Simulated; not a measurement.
# Sensitivity of the G0W0 gap of HfS3 (layers cut from the bulk crystal)

A base run on HfS3 (layers cut from the bulk crystal), then changed inputs.

Method: G0W0 on PBEsol, plane waves, PAW; PAW set soft_1.

## (1) Set-up

The cell holds 8 atoms: 6 S and 2 Hf. Cell: a = 4.992 Å, b = 3.539 Å, c = 34.800 Å, α = 90.0°, β = 90.0°, γ = 90.0°. It derives from HfS3. Vacuum lies along c.

Structure file:

```cif
data_structure
_symmetry_space_group_name_H-M 'P 1'
_symmetry_Int_Tables_number 1
_cell_length_a 4.9918
_cell_length_b 3.5387
_cell_length_c 34.8000
_cell_angle_alpha 90.000
_cell_angle_beta 90.000
_cell_angle_gamma 90.000
_cell_volume 614.71
loop_
_atom_site_label
_atom_site_type_symbol
_atom_site_fract_x
_atom_site_fract_y
_atom_site_fract_z
_atom_site_occupancy
S1 S 0.46482 0.75000 0.41634 1
S2 S 0.88398 0.75000 0.41635 1
Hf3 Hf 0.67438 0.25000 0.46057 1
S4 S 0.17438 0.25000 0.48615 1
S5 S 0.67438 0.75000 0.51385 1
Hf6 Hf 0.17438 0.75000 0.53943 1
S7 S 0.96478 0.25000 0.58365 1
S8 S 0.38393 0.25000 0.58366 1
```

The structure was relaxed with PBEsol-D3(BJ). The runs that relaxed it are not among those shown. Spin-orbit coupling is left out unless a step names it. The Coulomb interaction is cut off across the vacuum.

## (2) The base run: 4×4×1 mesh, 195 empty bands, screening to 27 eV, PAW set soft_1 files

Now the one-shot GW correction: screening in the RPA, then the self-energy of the levels asked for. This step takes PAW set soft_1 files.

File input.yaml:

```yaml
crystal:
  lattice:
    - [4.9917651798, 0.0, 0.0]
    - [0.0, 3.5386691292, 0.0]
    - [0.0, 0.0, 34.8]
  atoms:
    - { symbol: S, position: [0.4648247669, 0.75, 0.4163416915] }
    - { symbol: S, position: [0.8839803999, 0.75, 0.4163493427] }
    - { symbol: Hf, position: [0.6743789987, 0.25, 0.4605706274] }
    - { symbol: S, position: [0.1743810998, 0.25, 0.4861492344] }
    - { symbol: S, position: [0.6743778502, 0.75, 0.5138507656] }
    - { symbol: Hf, position: [0.1743799513, 0.75, 0.5394293726] }
    - { symbol: S, position: [0.9647785501, 0.25, 0.5836506573] }
    - { symbol: S, position: [0.3839341831, 0.25, 0.5836583085] }
  periodic: [true, true, false]
kpoints:
  mp_grid: { grid: [4, 4, 1] }
hamiltonian:
  xc: pbesol
  pseudopotentials: { kind: paw, paw: { folder: soft_1 }, xc_functional: pbe }
scf:
  occupations: { method: fixed }
gw:
  n_empty_bands: 195
  ecut_chi: 27.0
  qp_bands: [v2, c2]
  qp_kpoints: band_edges
  screening: { model: contour_deformation }
```

Launch:

```sh
> dft run input.yaml --threads 4 --pin off --max-ram 17510MiB --backend cpu --events-out ev --progress --plain --runs-dir out
```

Numbers of over 12 decimals in the logs are rounded to 6 here.

The log of the run:

```text
Engine: dft, x86_64-unknown-linux-gnu
Pseudopotentials: kind: paw
Pseudopotential: S, paw, valence charge 6, recommended cutoff 420 eV (normal), soft_1/S.paw
Pseudopotential: Hf, paw, valence charge 26, recommended cutoff 420 eV (normal), soft_1/Hf.paw
Functional definition: PBEsol
  exchange = pbesol_x
  correlation = pbesol_c
Crystal: 8 atoms, lattice volume = 614.714 Å³
Basis set: ecut = 420 eV, 12035 PW (Γ)
Bands: 53, of which v1, the nominal top of the filled ones, is band 44 counted from 1 (43 counted from 0)
Symmetry: 4 space group operations
Space group: P21/m (ITA 11), of the structure as read, at distance tolerance 8.5e-5 Å
k-points: 9 of 16
Non-local potential: S, projectors of the file, l = 0: 2, l = 1: 2, l = 2: 1
Non-local potential: Hf, projectors of the file, l = 0: 3, l = 1: 2, l = 2: 2, l = 3: 3
PAW form: soft (Blöchl's): semilocal exchange-correlation on the pseudo side does not see the compensation charge
PAW frozen core: S, regenerated for the run's functional, and the local potential with it (the file was generated under x = pbe(κ = 0.804, μ = 0.219515), c = pbe(β = 0.066725))
PAW frozen core: Hf, regenerated for the run's functional, and the local potential with it (the file was generated under x = pbe(κ = 0.804, μ = 0.219515), c = pbe(β = 0.066725))
PAW one-centre angular grid: S, 110 points (default); XC on 64 Gauss nodes
PAW one-centre angular grid: Hf, 590 points (default); XC on 64 Gauss nodes
Initial density: superposition of atomic densities (neutral atoms: chi_scale 0, normalization atom)
Initial wavefunctions: pseudopotential atomic-orbital guess
Functional: x = pbesol(κ = 0.804, μ = 0.123457), c = pbesol(β = 0.046)
SCF iter   1: F=—  HF=-36518.189008 eV  |F-HF|=—  |Δ(HF+E_count)|=         —  Δρ=2.32e-2  dr2=4.42e0  ethr=3.10e-3  ⟨swp⟩=7.1  Hψ=2441  notcnv=0  defer=63
preconditioner: auto → Resta (q_TF=auto, 1.973 Å⁻¹)  ε∞=2.2  [insulator: Δε(μ)=1.279 eV  Ē_g=11.373 eV  n_scr=72 (ndim 8)  ℏωp=12.7 eV  f_vac=0.726  ε∞_Penn≈2.2  vacuum switching on, ρ_ref=9.4e-3 e/Å³]
SCF iter   2: F=—  HF=-36516.953687 eV  |F-HF|=—  |Δ(HF+E_count)|=    1.24e0  Δρ=1.01e-2  dr2=4.50e-1  ethr=3.10e-3  ⟨swp⟩=4.3  Hψ=1203  notcnv=0  defer=61
SCF iter   3: F=—  HF=-36516.867314 eV  |F-HF|=—  |Δ(HF+E_count)|=   8.64e-2  Δρ=3.93e-3  dr2=9.21e-2  ethr=5.12e-4  ⟨swp⟩=3.4  Hψ=932  notcnv=0  defer=63
SCF iter   4: F=—  HF=-36516.851848 eV  |F-HF|=—  |Δ(HF+E_count)|=   1.55e-2  Δρ=1.41e-3  dr2=1.13e-2  ethr=1.05e-4  ⟨swp⟩=4.1  Hψ=1114  notcnv=0  defer=62
SCF iter   5: F=—  HF=-36516.851725 eV  |F-HF|=—  |Δ(HF+E_count)|=   1.23e-4  Δρ=3.34e-4  dr2=2.12e-3  ethr=1.28e-5  ⟨swp⟩=4.4  Hψ=1036  notcnv=0  defer=63
[...]
E_aug_tail   = 0.000184  (compensation charges beyond the density's cutoff)
  E_ewald      = 119714.640470
  E_core_change = 2.873809  (= ΣΔE_core)
  E_smearing   = -0.000000  (= −TS)
  E_closure    = -0.000000  (closes the sum)
  Σ components = -36516.851588   (vs F -36516.851588, Δ=0.00e0)
--- Band table (eV; the first three rows and the last of 9) ---
  k-point 0: bands = [... 40 lower, -6.2783, -6.1389, -5.9426, -5.8820, -4.9441, -4.1279, -1.9950 (-1.9950°), -1.8943 (-1.8943°), ... 5 higher]
  k-point 1: bands = [... 40 lower, -7.0561, -6.8992, -6.5935, -6.5163, -3.3054, -2.8956, -1.8947, -1.7685, ... 5 higher]
  k-point 2: bands = [... 40 lower, -7.7684, -7.7684, -6.7336, -6.7336, -2.2265, -2.2265, -1.6072, -1.6072, ... 5 higher]
  k-point 8: bands = [... 40 lower, -7.5646, -7.5646, -7.0159, -7.0159, -4.4422, -4.4422, -2.2627, -2.2627, ... 5 higher]
  ° read free of the cell's end (the report's vacuum.weakly_bound_levels)
--- G₀W₀: contour deformation, 7 samples at zero and on the imaginary axis and 1 off it, 16 q-points, 195 empty bands' worth ---
  eigenvalues of the whole cell's RPA ε∞ on this k-mesh (on a slab, of 1 + 4πα/V) = 1.2061, 3.2189, 3.7808; static W/v taken at q = 0 is 0.480336
  bands read: the sum over 239 bands ends inside a degenerate multiplet in 4 slots, whose members it reads at an even weight; the widest, k=6: bands 239 to 241 (counted from 1) at 1/3 each
  gw.qp_kpoints: band_edges: 4 of 9 stored k-points solved, in 1 pass; an edge of the gap read off the rows below is read off those points alone
    valence top: of the k-points left out ik 4 came nearest to being solved in a further pass, in band 44 (counted from 1, as in the quasiparticle table): it holds the edge there only if its correction is more favourable than any solved in that band by at least 0.684 eV; those differ by 0.129 eV
    conduction bottom: of the k-points left out ik 8 came nearest to being solved in a further pass, in band 45 (counted from 1, as in the quasiparticle table): it holds the edge there only if its correction is more favourable than any solved in that band by at least 0.502 eV; those differ by 0.067 eV
    ik  band        ε_KS         Σx   Σc(E_QP)       V_xc       Z   E_QP_lin       E_QP  E_QP is
     0    43     -5.9426   -18.5964     2.2262   -16.4415  0.7610    -5.8714    -5.8713  root
     0    44     -5.8820   -18.9164     2.5043   -16.4557  0.7612    -5.8385    -5.8384  root
     0    45     -4.9441    -9.4621    -3.5859   -14.1625  0.7714    -3.7841    -3.8296  root
     0    46     -4.1279   -10.0511    -3.8991   -15.1337  0.7626    -2.8754    -2.9444  root
     3    43     -6.1518   -18.6034     2.3692   -16.2175  0.7532    -6.1685    -6.1685  root
     3    44     -5.8160   -18.7909     2.3826   -16.4416  0.7590    -5.7828    -5.7828  root
     3    45     -4.6071    -9.7663    -3.6930   -14.6045  0.7679    -3.4028    -3.4620  root
     3    46     -4.0968   -10.2030    -3.8559   -15.2426  0.7618    -2.8455    -2.9132  root
[...]
7    43     -6.8300   -17.9429     2.4724   -15.3849  0.7438    -6.9158    -6.9156  root
     7    44     -6.8298   -17.9428     2.4723   -15.3849  0.7438    -6.9156    -6.9154  root
     7    45     -4.5374   -10.3645    -3.2212   -14.7673  0.7579    -3.2913    -3.3557  root
     7    46     -4.5374   -10.3645    -3.2212   -14.7673  0.7579    -3.2913    -3.3557  root
[key lines of the parts left out:]
SCF converged after 10 iterations
Free energy (F): -36516.851588 eV
Fermi energy:    -5.816041 eV
```

Run time: 55 s. Hardware: 4 threads of Intel Xeon 6975P-C (Granite Rapids), shared host; peak memory 2.1 GiB.

This step gave:

```
bands summed                                 : 239
plane waves in the screening matrix          : 207
q-points in the mesh                         : 16
G0W0 gap on the mesh                         : 1.953 eV
k of the valence top                         : 0.25, 0, 0
k of the conduction bottom                   : 0, 0, 0
starting gap on the mesh                     : 0.8720 eV
Z at the valence top                         : 0.7590
Z at the conduction bottom                   : 0.7714
least direct G0W0 gap on the computed points : 2.009 eV
```

The gap on the mesh goes from 0.87 eV to 1.95 eV, a correction of +1.08 eV. Between the two edge states, bare exchange in place of the xc potential would open the gap by 7.05 eV, and correlation takes back 5.97 eV.

## (3) Variant: frequency model

Changes to input.yaml since step 2:

```diff
@@ -27,2 +27,2 @@
   qp_kpoints: band_edges
-  screening: { model: contour_deformation }
+  screening: { model: godby_needs }
```

The log of the run:

```text
[...]
Crystal: 8 atoms, lattice volume = 614.714 Å³
Basis set: ecut = 420 eV, 12035 PW (Γ)
Bands: 53, of which v1, the nominal top of the filled ones, is band 44 counted from 1 (43 counted from 0)
[... 1 set-up line as in the run before ...]
[...]
k-points: 9 of 16
[...]
SCF iter   1: F=—  HF=-36518.189008 eV  |F-HF|=—  |Δ(HF+E_count)|=         —  Δρ=2.32e-2  dr2=4.42e0  ethr=3.10e-3  ⟨swp⟩=7.1  Hψ=2441  notcnv=0  defer=63
[...]
SCF iter  10: F=-36516.851588 eV  HF=-36516.851588 eV  |F-HF|=7.79e-9  |Δ(HF+E_count)|=   2.54e-8  Δρ=1.10e-6  dr2=1.34e-8  ethr=1.14e-10  ⟨swp⟩=21.7  Hψ=2711  notcnv=0
SCF 1 converged in 10 iterations: F = -36516.851588 eV  dr2 = 1.34e-8
[...]
NSCF: frozen V_eff on 9 k-points
G₀W₀ screening: q 1/9
[... further progress lines ...]
SCF converged after 10 iterations
Free energy (F): -36516.851588 eV
[...]
Internal energy: -36516.851588 eV  (E = F + TS)
E sigma→0 (E₀):  -36516.851588 eV
Fermi energy:    -5.816041 eV
[...]
--- Band table (eV; the first three rows and the last of 9) ---
  k-point 0: bands = [... 40 lower, -6.2783, -6.1389, -5.9426, -5.8820, -4.9441, -4.1279, -1.9950 (-1.9950°), -1.8943 (-1.8943°), ... 5 higher]
  k-point 1: bands = [... 40 lower, -7.0561, -6.8992, -6.5935, -6.5163, -3.3054, -2.8956, -1.8947, -1.7685, ... 5 higher]
  k-point 2: bands = [... 40 lower, -7.7684, -7.7684, -6.7336, -6.7336, -2.2265, -2.2265, -1.6072, -1.6072, ... 5 higher]
  k-point 8: bands = [... 40 lower, -7.5646, -7.5646, -7.0159, -7.0159, -4.4422, -4.4422, -2.2627, -2.2627, ... 5 higher]
  ° read free of the cell's end (the report's vacuum.weakly_bound_levels)
--- G₀W₀: ω_p = 32.1648 eV, 16 q-points, 195 empty bands' worth ---
[...]
GN-PPA: 243982/607207 pairs with Re ω̃² < 0 across q-mesh
[...]
0    43     -5.9426   -18.5964     2.2289   -16.4415  0.8041    -5.8686    -5.8686  root
     0    44     -5.8820   -18.9164     2.5136   -16.4557  0.8031    -5.8292    -5.8292  root
     0    45     -4.9441    -9.4621    -3.5402   -14.1625  0.8121    -3.7742    -3.7839  root
     0    46     -4.1279   -10.0511    -3.8069   -15.1337  0.8085    -2.8391    -2.8523  root
     3    43     -6.1518   -18.6034     2.3629   -16.2175  0.7994    -6.1748    -6.1748  root
     3    44     -5.8160   -18.7909     2.3886   -16.4416  0.8016    -5.7768    -5.7768  root
     3    45     -4.6071    -9.7663    -3.6244   -14.6045  0.8105    -3.3821    -3.3933  root
     3    46     -4.0968   -10.2030    -3.7630   -15.2426  0.8081    -2.8078    -2.8203  root
[...]
7    43     -6.8300   -17.9429     2.4443   -15.3849  0.7972    -6.9439    -6.9437  root
     7    44     -6.8298   -17.9428     2.4442   -15.3849  0.7971    -6.9436    -6.9434  root
     7    45     -4.5374   -10.3645    -3.1322   -14.7673  0.8023    -3.2558    -3.2667  root
     7    46     -4.5374   -10.3645    -3.1322   -14.7673  0.8023    -3.2558    -3.2667  root
```

Wall time 46 s (4 threads); peak memory 2.1 GiB.

The G0W0 gap on the mesh is 1.993 eV.

Against the base:

```tsv
setting	base	variant
frequency model	contour deformation	plasmon pole
```

```tsv
quantity	variant	base
starting gap on the mesh	0.872	0.872
G0W0 gap on the mesh	1.993	1.953
least direct G0W0 gap on the computed points	2.045	2.009
Z at the valence top	0.802	0.759
Z at the conduction bottom	0.812	0.771
```

## (4) Results

```
base            : 1.95 eV, 55 s
frequency model : 1.99 eV, 46 s
```

In words: Frequency model: the gap moves by +0.04 eV. All runs here use a coarse mesh and modest cutoffs; they test settings and are not final values. Mesh or cutoff lie under what a gap needs, so these runs test behaviour and cost; their gaps are not to be quoted. The mesh in the plane is coarse for a sheet; gap and any exciton binding can still move on denser ones. The many-body steps are scalar-relativistic: spin-orbit coupling is not in them.

[Paths, hosts, dates, memory and timing lines, banners, echoed tables and standing remarks are left out of the program output.]

[Logs are printed without paths, hosts, clocks, repeated set-up lines and the standing remarks that a program may print on its own settings, such as how far it seeks lower states.]

[Runs of the session that timed out or met a known fault of the program may be left out.]

[Cells called generated may have been cut or substituted from an entry of the Crystallography Open Database or the Materials Project.]

[Hosts, paths, dates, database ids (printed as entryN), source tags and the programs' standing remarks are cut or masked in the printed files.]
